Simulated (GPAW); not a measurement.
## MgO (Fm-3m): refractive index against wavelength

The refractive index of MgO (Fm-3m) below the direct gap (4.72 eV on the mesh) is read from one computed spectrum, n = √(Re ε).

Cell: a, b, c = 2.982, 2.982, 2.982 Å (primitive vectors), 2 atoms.

Method: GPAW 26.7.0, PBE, RPA, k-mesh 17×17×17, local fields up to 70 eV, Lorentzian half width 0.12 eV.

Launch of the response step: `OMP_NUM_THREADS=1 python df.py`. The run took 1.7 min, its band step included, on 1 thread of Arm Neoverse N1, with other jobs on the host.

| wavelength (nm) | photon energy E (eV) | n |
| --- | --- | --- |
| 1064 | 1.165 | 1.7471 |
| 850 | 1.459 | 1.7517 |
| 700 | 1.771 | 1.7579 |
| 633 | 1.959 | 1.7623 |
| 532 | 2.331 | 1.7728 |
| 450 | 2.755 | 1.7881 |
| 405 | 3.061 | ? |

In the single-oscillator model n² − 1 = E₀E_d/(E₀² − E²), so 1/(n² − 1) = E₀/E_d − E²/(E₀E_d) is linear in E².

Working, on the rows shown:

| x = E² (eV²) | y = 1/(n² − 1) |
| --- | --- |
| 1.35784 | 0.487244 |
| 2.12762 | 0.483453 |
| 3.13716 | 0.47842 |
| 3.83641 | 0.474901 |
| 5.43137 | 0.466675 |
| 7.59115 | 0.455104 |

Means: x̄ = 3.9136, ȳ = 0.4743. Σ(x − x̄)(y − ȳ) = -0.1348, Σ(x − x̄)² = 26.16. Slope = -0.1348 / 26.16 = -0.005155; intercept = ȳ − slope · x̄ = 0.49447. Turned back into n, the line misses the rows shown by at most 0.00032.

Problem. What does the fit predict for the withheld row, and how well does it do?

Solution. At x = 9.3718 the line gives y = 0.44616, that is 1.8004. The run gave 1.8017, so the extrapolation is off by 0.0013, 2 % of the range in the table.

Refitted with all rows, the slope is -0.005241 and the intercept 0.49474. These give E₀ = √(intercept/−slope) = 9.72 eV and E_d = E₀/intercept = 19.6 eV; E₀ is 2.1 times the direct gap. The electronic limit at long wavelengths, without lattice vibrations, is n = √(1 + 1/intercept) = 1.738. The cell comes from an older database entry, whose edges can be off by a per cent or so. Excitons are left out; PBE gaps are as a rule too small. The values come from a sum over the points of one k-mesh and carry its error, which grows as the direct gap shrinks. This version of GPAW has incomplete matrix elements in the optical limit, which can lower ε − 1 by up to a tenth where first-row anions or d states rule. The local-field cutoff holds few shells of reciprocal vectors for this small cell, so ε∞ can read a few per cent high.
